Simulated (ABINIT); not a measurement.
# Te2Mo (P6_3/mmc): Bethe-Salpeter spectra with ABINIT

Aim: the absorption spectrum of Te2Mo (P6_3/mmc) with electron-hole interaction, and what each part of the kernel does.

Method: PBE and many-body steps on it, plane waves, in ABINIT 10.8.3.

Most raw output is cut from this account.

### 1. The starting structure

The structure is hexagonal, space group P6_3/mmc (No. 194). The conventional cell has a = 3.518 Å, b = 3.518 Å, c = 13.974 Å, α = 90.00°, β = 90.00°, γ = 120.00°. Te has 3 Mo at 2.72 Å nearest. Nearest to Mo lie 6 Te at 2.72 Å. Farther neighbours and most contacts between anions are not listed.

The cell and positions come from the Crystallography Open Database and are kept as given unless a step says otherwise. Spin-orbit coupling is left out unless a step names it.

### 2. Empty states on the mesh, 3×3×1 mesh, 264 bands

This step: ABINIT 10.8.3; DFT, PBE, plane waves, norm-conserving pseudopotentials.

The sums over transitions need many empty states on a uniform mesh; this step solves for them.

run.abi

```
acell 3*1.0 Angstrom
rprim 
  3.518200000003 -0.000000000001 0.000000000000
  -1.759100000001 3.046850575598 0.000000000000
  0.000000000000 0.000000000000 13.973600000000
ntypat 2
znucl 52 42
natom 6
typat 1 1 1 1 2 2
xred 
  0.333333333333 0.666666666667 0.621000000000
  0.666666666667 0.333333333333 0.121000000000
  0.333333333333 0.666666666667 0.879000000000
  0.666666666667 0.333333333333 0.379000000000
  0.333333333333 0.666666666667 0.250000000000
  0.666666666667 0.333333333333 0.750000000000
pp_dirpath "pseudos"
pseudos "Te.upf, Mo.upf"
ecut 39
ngkpt 3 3 1
nshiftk 1
shiftk 0 0 0
kptopt 1
chksymbreak 0
iscf -2
irdden 1
istwfk *1
nband 264
nbdbuf 24
tolwfr 1e-09
nstep 60
prtvol 0
indata_prefix "in"
outdata_prefix "out"
tmpdata_prefix "tmp"
```

Started as:

```
OMP_NUM_THREADS=1 mpirun -n 3 abinit run.abi > log
```

The job ended after 3.5 min (3 MPI ranks of Arm Neoverse V1, shared host; peak memory 0.45 GiB).

Numbers from this step:

| Item | Value |
| --- | --- |
| gap | 0.9742 eV |
| k of the valence top | 0, 0, 0 |
| k of the conduction bottom | 0.3333, 0.3333, 0 |
| least direct gap | 1.039 eV |
| k points computed | 3 |
| lowest point of the top converged band, above the valence top | 52.9414 eV |

On this mesh the gap is 0.974 eV.

The density comes from a self-consistent run that is not shown.

### 3. Screening, 3×3×1 mesh, 240 bands, screening to 130.6 eV

The RPA dielectric matrix is built and inverted for each q.

This step: RPA screening on PBE, plane waves, norm-conserving pseudopotentials.

Edit run.abi of step 2 so:

```diff
@@ -24,10 +24,11 @@
 chksymbreak 0
-iscf -2
-irdden 1
 istwfk *1
-nband 264
-nbdbuf 24
-tolwfr 1e-09
-nstep 60
-prtvol 0
+occopt 1
+irdwfk 1
+optdriver 3
+nband 240
+ecuteps 4.8
+inclvkb 2
+awtr 1
+symchi 1
 indata_prefix "in"
```

Started as:

```
OMP_NUM_THREADS=1 mpirun -n 4 abinit run.abi > log
```

Run time: 3.2 min. Hardware: 4 MPI ranks; peak memory 2.4 GiB.

This step gave:

* ε∞ with local fields, on this mesh, along the program's q direction: 20.39
* the same without local fields: 23.12
* plasma frequency: 33.79 eV
* plane waves in the screening matrix: 525

Local fields lower ε∞ by 12 %. On a Γ-centred mesh this coarse the value itself is usually too large, while a short band sum pulls it down.

### 4. Self-energy, 3×3×1 mesh, 240 bands, screening to 130.6 eV

The self-energy is evaluated for the states that the input lists, and the levels follow from it, in one-shot runs by the linearised quasiparticle equation.

This step: G0W0 on PBE, plane waves, norm-conserving pseudopotentials.

Edit run.abi of step 3 so:

```diff
@@ -27,8 +27,17 @@
 irdwfk 1
-optdriver 3
+optdriver 4
 nband 240
+gwcalctyp 0
+ecutsigx 39
+symsigma 1
+nkptgw 2
+kptgw 
+  0.0000000000 0.0000000000 0.0000000000
+  0.3333333333 0.3333333333 0.0000000000
+bdgw 
+  61 64
+  61 64
 ecuteps 4.8
-inclvkb 2
-awtr 1
-symchi 1
+irdscr 1
+ppmodel 1
 indata_prefix "in"
```

The job ended after 30 s (4 MPI ranks; peak memory 1.6 GiB).

This step gave:

- G0W0 gap on the points computed: 1.436 eV
- starting gap on the mesh: 0.9742 eV
- k of the valence top: 0, 0, 0
- k of the conduction bottom: 0.3333, 0.3333, 0
- least direct G0W0 gap on the computed points: 1.476 eV

The gap on the mesh goes from 0.97 eV to 1.44 eV, a correction of +0.46 eV.

The gap opens by 0.462 eV; the next steps shift the empty bands rigidly by 0.437 eV, the correction at the start's least direct gap.

### 5. Excitons

Optical absorption needs the electron-hole interaction, solved here in a basis of vertical transitions on the mesh.

This step: Bethe-Salpeter equation on PBE with a scissors shift, plane waves, norm-conserving pseudopotentials.

Edit run.abi of step 4 so:

```diff
@@ -27,17 +27,17 @@
 irdwfk 1
-optdriver 4
-nband 240
-gwcalctyp 0
-ecutsigx 39
-symsigma 1
-nkptgw 2
-kptgw 
-  0.0000000000 0.0000000000 0.0000000000
-  0.3333333333 0.3333333333 0.0000000000
-bdgw 
-  61 64
-  61 64
-ecuteps 4.8
+optdriver 99
+bs_calctype 1
+mbpt_sciss 0.437 eV
+bs_loband 52
+nband 68
+bs_exchange_term 1
+bs_coulomb_term 11
+bs_coupling 0
+bs_algorithm 1
+bs_freq_mesh 0 4 0.05 eV
+zcut 0.1 eV
+ecuteps 3
+ecutwfn 19.5
+inclvkb 2
 irdscr 1
-ppmodel 1
 indata_prefix "in"
```

The job ended after 29 s (4 MPI ranks; peak memory 0.67 GiB).

Numbers from this step:

- direct gap of the transition levels: 1.476 eV
- transitions in the window: 594
- first strong exciton (over a fiftieth of the strongest listed): 1.271 eV
- lowest state: 1.271 eV
- binding of the lowest state below the direct gap: 0.2054 eV
- Coulomb term of one mesh cell: 0.1816 eV

The binding is 1.1 times the screened Coulomb term of one mesh cell (0.18 eV), so it is not shown settled.

The lowest state lies at 1.271 eV, 0.205 eV under the direct gap.

Lines within 3 meV are set at the lowest of them, and the highest group, which the list may cut short, is left out. Exciton lines, with heights relative to the strongest:

```csv
position (eV),lines merged,"oscillator strength, relative"
1.271,4,100
1.474,1,0.0
1.501,1,13
1.616,4,7.8
1.704,1,0.0
1.787,1,0.0
2.091,1,0.0
2.098,1,0.0
```

Mean over the three Cartesian directions of q; broadening 0.1 eV; transition window only. Limits: finite bands, cutoff and mesh; no spin-orbit coupling; coarse k mesh; exciton not shown settled in the k mesh. ε₂ against photon energy; read off at these points:

```csv
photon energy (eV),BSE,no electron-hole interaction,"Kohn-Sham, no shift"
0.00,0,0,0
0.10,0.0980,0.0609,0.150
0.20,0.202,0.124,0.314
0.30,0.320,0.193,0.509
0.45,0.545,0.316,0.921
0.55,0.754,0.417,1.36
0.65,1.05,0.546,2.09
0.75,1.49,0.716,3.47
0.85,2.24,0.954,6.67
0.95,3.65,1.31,15.9
1.05,6.85,1.89,28.4
1.15,15.9,2.94,20.8
1.25,37.1,5.21,25.2
1.30,36.3,7.47,22.6
1.40,17.4,18.0,10.1
1.50,12.5,27.8,5.09
1.60,9.00,20.9,3.35
1.70,5.34,25.3,2.75
1.80,3.37,13.9,2.87
1.90,2.81,6.38,3.31
2.05,3.52,3.27,4.28
2.15,4.60,2.77,6.61
2.25,5.04,2.97,10.6
2.35,7.61,3.37,20.9
2.45,15.0,3.90,30.8
2.55,25.5,5.51,23.9
2.65,27.1,8.92,19.6
2.80,24.9,23.0,21.7
2.90,28.2,30.3,12.7
3.00,20.4,23.4,10.2
3.10,10.2,19.1,8.68
3.20,6.88,21.6,6.78
3.30,6.39,15.8,4.98
3.40,7.13,10.5,4.57
3.50,6.10,9.22,5.70
3.65,3.82,6.55,10.4
3.75,4.15,4.81,9.84
3.85,5.02,4.68,12.9
3.95,8.28,5.93,21.9
```

### 6. Model screening

Edit run.abi of step 5 so:

```diff
@@ -30,6 +30,6 @@
 mbpt_sciss 0.437 eV
-bs_loband 52
-nband 68
+bs_loband 61
+nband 64
 bs_exchange_term 1
-bs_coulomb_term 11
+bs_coulomb_term 21
 bs_coupling 0
@@ -41,3 +41,4 @@
 inclvkb 2
-irdscr 1
+mdf_epsinf 20.39
+irdden 1
 indata_prefix "in"
```

Wall time 7.8 s (4 MPI ranks); peak memory 0.67 GiB; 31 s of CPU time.

This step gave:

| Item | Value |
| --- | --- |
| direct gap of the transition levels | 1.476 eV |
| transitions in the window | 36 |
| first strong exciton (over a fiftieth of the strongest listed) | 1.276 eV |
| lowest state | 1.276 eV |
| binding of the lowest state below the direct gap | 0.1996 eV |
| Coulomb term of one mesh cell | 0.1816 eV |

The binding is 1.1 times the screened Coulomb term of one mesh cell (0.18 eV), so it is not shown settled.

The lowest state lies at 1.276 eV, 0.200 eV under the direct gap.

The ε₂ has structure finer than the step of the table below, so its rows give means over 0.2 eV, whole bins alone (the curve runs from 0 to 3.95 eV). Peaks (eV: height): BSE 1.30: 32.5, 2.65: 7.56; no electron-hole interaction 1.50: 26.0, 2.85: 8.10; Kohn-Sham, no shift 1.05: 26.7, 2.40: 8.33.

Mean over the three Cartesian directions of q; broadening 0.1 eV; transition window only. Limits: finite bands, cutoff and mesh; no spin-orbit coupling; coarse k mesh; exciton not shown settled in the k mesh. The ε₂ by photon energy; means over each step:

```csv
photon energy (eV),BSE,no electron-hole interaction,"Kohn-Sham, no shift"
0.2,0.155,0.0928,0.259
0.4,0.359,0.206,0.645
0.6,0.711,0.373,1.51
0.8,1.52,0.671,4.82
1.0,4.49,1.36,20.1
1.2,21.6,3.77,18.0
1.4,18.1,17.3,9.24
1.6,8.51,19.1,2.47
1.8,2.52,11.9,1.72
2.0,1.45,2.98,1.68
2.2,1.48,1.73,2.89
2.4,2.03,1.72,6.62
2.6,5.50,2.40,2.05
2.8,3.65,6.54,0.685
3.0,0.900,2.78,0.497
3.2,0.485,0.800,0.914
3.4,0.706,0.499,0.441
3.6,0.799,0.854,0.177
3.8,0.246,0.571,0.112
```

### 7. Empty states on the mesh, 6×6×1 mesh, 76 bands

This step: DFT, PBE, plane waves, norm-conserving pseudopotentials.

Edit run.abi of step 6 so:

```diff
@@ -19,3 +19,3 @@
 ecut 39
-ngkpt 3 3 1
+ngkpt 6 6 1
 nshiftk 1
@@ -24,21 +24,10 @@
 chksymbreak 0
+iscf -2
+irdden 1
 istwfk *1
-occopt 1
-irdwfk 1
-optdriver 99
-bs_calctype 1
-mbpt_sciss 0.437 eV
-bs_loband 61
-nband 64
-bs_exchange_term 1
-bs_coulomb_term 21
-bs_coupling 0
-bs_algorithm 1
-bs_freq_mesh 0 4 0.05 eV
-zcut 0.1 eV
-ecuteps 3
-ecutwfn 19.5
-inclvkb 2
-mdf_epsinf 20.39
-irdden 1
+nband 76
+nbdbuf 6
+tolwfr 1e-09
+nstep 60
+prtvol 0
 indata_prefix "in"
```

Elapsed: 62 s, on 4 MPI ranks; peak memory 0.47 GiB; 4.1 min of CPU time.

This step gave:

```
gap                                                           : 0.8286 eV
k of the valence top                                          : 0, 0, 0
k of the conduction bottom                                    : 0.1667, 0.1667, 0
least direct gap                                              : 1.039 eV
k points computed                                             : 7
lowest point of the top converged band, above the valence top : 3.383 eV
```

On this mesh the gap is 0.829 eV.

### 8. k mesh (6×6×1)

This step: Bethe-Salpeter equation on PBE with a scissors shift, plane waves, norm-conserving pseudopotentials.

Edit run.abi of step 7 so:

```diff
@@ -24,10 +24,21 @@
 chksymbreak 0
-iscf -2
+istwfk *1
+occopt 1
+irdwfk 1
+optdriver 99
+bs_calctype 1
+mbpt_sciss 0.437 eV
+bs_loband 61
+nband 64
+bs_exchange_term 1
+bs_coulomb_term 21
+bs_coupling 0
+bs_algorithm 1
+bs_freq_mesh 0 4 0.05 eV
+zcut 0.1 eV
+ecuteps 3
+ecutwfn 19.5
+inclvkb 2
+mdf_epsinf 20.39
 irdden 1
-istwfk *1
-nband 76
-nbdbuf 6
-tolwfr 1e-09
-nstep 60
-prtvol 0
 indata_prefix "in"
```

Wall time 13 s (4 MPI ranks); peak memory 1.1 GiB; 51 s of CPU time.

This step gave:

```
direct gap of the transition levels                            : 1.476 eV
transitions in the window                                      : 144
first strong exciton (over a fiftieth of the strongest listed) : 1.361 eV
lowest state                                                   : 1.361 eV
binding of the lowest state below the direct gap               : 0.1148 eV
Coulomb term of one mesh cell                                  : 0.1144 eV
```

The binding is 1.0 times the screened Coulomb term of one mesh cell (0.11 eV), so it is not shown settled.

The lowest state lies at 1.361 eV, 0.115 eV under the direct gap.

Mean over the three Cartesian directions of q; broadening 0.1 eV; transition window only. Limits: finite bands, cutoff and mesh; no spin-orbit coupling; coarse k mesh; exciton not shown settled in the k mesh. The ε₂ by photon energy; read off at these points:

```csv
photon energy (eV),BSE,no electron-hole interaction,"Kohn-Sham, no shift"
0.00,0,0,0
0.10,0.0283,0.0220,0.0521
0.20,0.0580,0.0448,0.108
0.30,0.0905,0.0695,0.173
0.45,0.149,0.113,0.306
0.55,0.199,0.148,0.441
0.65,0.264,0.191,0.652
0.75,0.352,0.248,1.04
0.85,0.482,0.324,1.89
0.95,0.688,0.433,4.25
1.05,1.06,0.604,7.40
1.15,1.86,0.901,5.35
1.30,6.27,2.10,7.46
1.35,8.46,3.10,7.66
1.40,7.98,4.79,8.76
1.50,5.69,7.27,10.3
1.60,7.47,5.32,11.2
1.70,8.16,7.09,7.75
1.80,9.24,7.86,5.30
1.90,12.5,10.0,6.18
2.05,6.37,11.1,6.42
2.15,4.97,7.17,5.86
2.25,5.28,5.34,5.99
2.35,4.84,6.20,5.43
2.45,5.71,5.98,3.94
2.55,5.76,6.38,1.95
2.65,5.39,5.86,1.05
2.80,3.27,5.44,0.565
2.90,1.71,3.60,0.425
3.00,0.946,1.79,0.350
3.10,0.617,0.993,0.337
3.20,0.451,0.649,0.420
3.30,0.362,0.474,0.334
3.40,0.329,0.377,0.208
3.50,0.389,0.338,0.155
3.65,0.313,0.434,0.116
3.75,0.199,0.316,0.0993
3.85,0.150,0.203,0.0867
3.95,0.123,0.155,0.0766
```

The window of bands is narrower than in the first exciton run, so this row is not like for like with it.

### 9. Empty states on the mesh, 6×6×2 mesh, 76 bands

This step: DFT, PBE, plane waves, norm-conserving pseudopotentials.

Edit run.abi of step 8 so:

```diff
@@ -19,3 +19,3 @@
 ecut 39
-ngkpt 6 6 1
+ngkpt 6 6 2
 nshiftk 1
@@ -24,21 +24,10 @@
 chksymbreak 0
+iscf -2
+irdden 1
 istwfk *1
-occopt 1
-irdwfk 1
-optdriver 99
-bs_calctype 1
-mbpt_sciss 0.437 eV
-bs_loband 61
-nband 64
-bs_exchange_term 1
-bs_coulomb_term 21
-bs_coupling 0
-bs_algorithm 1
-bs_freq_mesh 0 4 0.05 eV
-zcut 0.1 eV
-ecuteps 3
-ecutwfn 19.5
-inclvkb 2
-mdf_epsinf 20.39
-irdden 1
+nband 76
+nbdbuf 6
+tolwfr 1e-09
+nstep 60
+prtvol 0
 indata_prefix "in"
```

Elapsed: 2 min, on 4 MPI ranks; peak memory 0.57 GiB; 8.1 min of CPU time.

Numbers from this step:

| Item | Value |
| --- | --- |
| gap | 0.8286 eV |
| k of the valence top | 0, 0, 0 |
| k of the conduction bottom | 0.1667, 0.1667, 0 |
| least direct gap | 1.039 eV |
| k points computed | 14 |
| lowest point of the top converged band, above the valence top | 3.269 eV |

On this mesh the gap is 0.829 eV.

### 10. k mesh (6×6×2)

This step: Bethe-Salpeter equation on PBE with a scissors shift, plane waves, norm-conserving pseudopotentials.

Edit run.abi of step 9 so:

```diff
@@ -24,10 +24,21 @@
 chksymbreak 0
-iscf -2
+istwfk *1
+occopt 1
+irdwfk 1
+optdriver 99
+bs_calctype 1
+mbpt_sciss 0.437 eV
+bs_loband 61
+nband 64
+bs_exchange_term 1
+bs_coulomb_term 21
+bs_coupling 0
+bs_algorithm 1
+bs_freq_mesh 0 4 0.05 eV
+zcut 0.1 eV
+ecuteps 3
+ecutwfn 19.5
+inclvkb 2
+mdf_epsinf 20.39
 irdden 1
-istwfk *1
-nband 76
-nbdbuf 6
-tolwfr 1e-09
-nstep 60
-prtvol 0
 indata_prefix "in"
```

The job ended after 23 s (4 MPI ranks; peak memory 1.9 GiB; 91 s of CPU time).

Numbers from this step:

| Quantity | Value |
| --- | --- |
| direct gap of the transition levels | 1.476 eV |
| transitions in the window | 288 |
| first strong exciton (over a fiftieth of the strongest listed) | 1.391 eV |
| lowest state | 1.391 eV |
| binding of the lowest state below the direct gap | 0.08495 eV |
| Coulomb term of one mesh cell | 0.09080 eV |

The binding is 0.94 times the screened Coulomb term of one mesh cell (0.09 eV), so it is not shown settled.

The lowest state lies at 1.391 eV, 0.085 eV under the direct gap.

The window of bands is narrower than in the first exciton run, so this row is not like for like with it.

### 11. Empty states on the mesh, 9×9×2 mesh, 76 bands

This step: DFT, PBE, plane waves, norm-conserving pseudopotentials.

Edit run.abi of step 10 so:

```diff
@@ -19,3 +19,3 @@
 ecut 39
-ngkpt 6 6 2
+ngkpt 9 9 2
 nshiftk 1
@@ -24,21 +24,10 @@
 chksymbreak 0
+iscf -2
+irdden 1
 istwfk *1
-occopt 1
-irdwfk 1
-optdriver 99
-bs_calctype 1
-mbpt_sciss 0.437 eV
-bs_loband 61
-nband 64
-bs_exchange_term 1
-bs_coulomb_term 21
-bs_coupling 0
-bs_algorithm 1
-bs_freq_mesh 0 4 0.05 eV
-zcut 0.1 eV
-ecuteps 3
-ecutwfn 19.5
-inclvkb 2
-mdf_epsinf 20.39
-irdden 1
+nband 76
+nbdbuf 6
+tolwfr 1e-09
+nstep 60
+prtvol 0
 indata_prefix "in"
```

Run time: 2.9 min. Hardware: 4 MPI ranks; peak memory 0.7 GiB; 12 min of CPU time.

This step gave:

* gap: 0.7867 eV
* k of the valence top: 0, 0, 0
* k of the conduction bottom: 0.2222, 0.2222, 0
* least direct gap: 1.039 eV
* k points computed: 24
* lowest point of the top converged band, above the valence top: 3.179 eV

On this mesh the gap is 0.787 eV.

### 12. k mesh (9×9×2)

This step: Bethe-Salpeter equation on PBE with a scissors shift, plane waves, norm-conserving pseudopotentials.

Edit run.abi of step 11 so:

```diff
@@ -24,10 +24,21 @@
 chksymbreak 0
-iscf -2
+istwfk *1
+occopt 1
+irdwfk 1
+optdriver 99
+bs_calctype 1
+mbpt_sciss 0.437 eV
+bs_loband 61
+nband 64
+bs_exchange_term 1
+bs_coulomb_term 21
+bs_coupling 0
+bs_algorithm 1
+bs_freq_mesh 0 4 0.05 eV
+zcut 0.1 eV
+ecuteps 3
+ecutwfn 19.5
+inclvkb 2
+mdf_epsinf 20.39
 irdden 1
-istwfk *1
-nband 76
-nbdbuf 6
-tolwfr 1e-09
-nstep 60
-prtvol 0
 indata_prefix "in"
```

The job ended after 55 s (4 MPI ranks; peak memory 3 GiB; 3.6 min of CPU time).

This step gave:

```
direct gap of the transition levels                            : 1.476 eV
transitions in the window                                      : 648
first strong exciton (over a fiftieth of the strongest listed) : 1.406 eV
lowest state                                                   : 1.406 eV
binding of the lowest state below the direct gap               : 0.07011 eV
Coulomb term of one mesh cell                                  : 0.06929 eV
```

The binding is 1.0 times the screened Coulomb term of one mesh cell (0.07 eV), so it is not shown settled.

The lowest state lies at 1.406 eV, 0.070 eV under the direct gap.

The window of bands is narrower than in the first exciton run, so this row is not like for like with it.

### 13. Empty states on the mesh, 12×12×4 mesh, 76 bands

This step: DFT, PBE, plane waves, norm-conserving pseudopotentials.

Edit run.abi of step 12 so:

```diff
@@ -19,3 +19,3 @@
 ecut 39
-ngkpt 9 9 2
+ngkpt 12 12 4
 nshiftk 1
@@ -24,21 +24,10 @@
 chksymbreak 0
+iscf -2
+irdden 1
 istwfk *1
-occopt 1
-irdwfk 1
-optdriver 99
-bs_calctype 1
-mbpt_sciss 0.437 eV
-bs_loband 61
-nband 64
-bs_exchange_term 1
-bs_coulomb_term 21
-bs_coupling 0
-bs_algorithm 1
-bs_freq_mesh 0 4 0.05 eV
-zcut 0.1 eV
-ecuteps 3
-ecutwfn 19.5
-inclvkb 2
-mdf_epsinf 20.39
-irdden 1
+nband 76
+nbdbuf 6
+tolwfr 1e-09
+nstep 60
+prtvol 0
 indata_prefix "in"
```

Elapsed: 6.9 min, on 4 MPI ranks; peak memory 1.1 GiB; 28 min of CPU time.

Numbers from this step:

| Quantity | Value |
| --- | --- |
| gap | 0.7644 eV |
| k of the valence top | 0, 0, 0 |
| k of the conduction bottom | 0.25, 0.1667, 0 |
| least direct gap | 1.039 eV |
| k points computed | 57 |
| lowest point of the top converged band, above the valence top | 3.174 eV |

On this mesh the gap is 0.764 eV.

(Part 1 of 2 ends here.)

[Paths, hosts, dates, memory and timing lines, banners, echoed tables and standing remarks are left out of the program output.]

[Logs are printed without paths, hosts, clocks, repeated set-up lines and the standing remarks that a program may print on its own settings, such as how far it seeks lower states.]

[Runs of the session that timed out or met a known fault of the program may be left out.]

[Hosts, paths, dates, database ids (printed as entryN), source tags and the programs' standing remarks are cut or masked in the printed files.]

[G0W0 gaps are taken among the corrected bands and points alone; a level outside them can change the order at an edge.]

[Where the unnamed code stands beside ABINIT at settings called matched, ABINIT's density can come from a denser mesh and the files from another edition; pairs whose starting gaps differed by over 0.03 eV were left out, so agreement reads better than it is.]
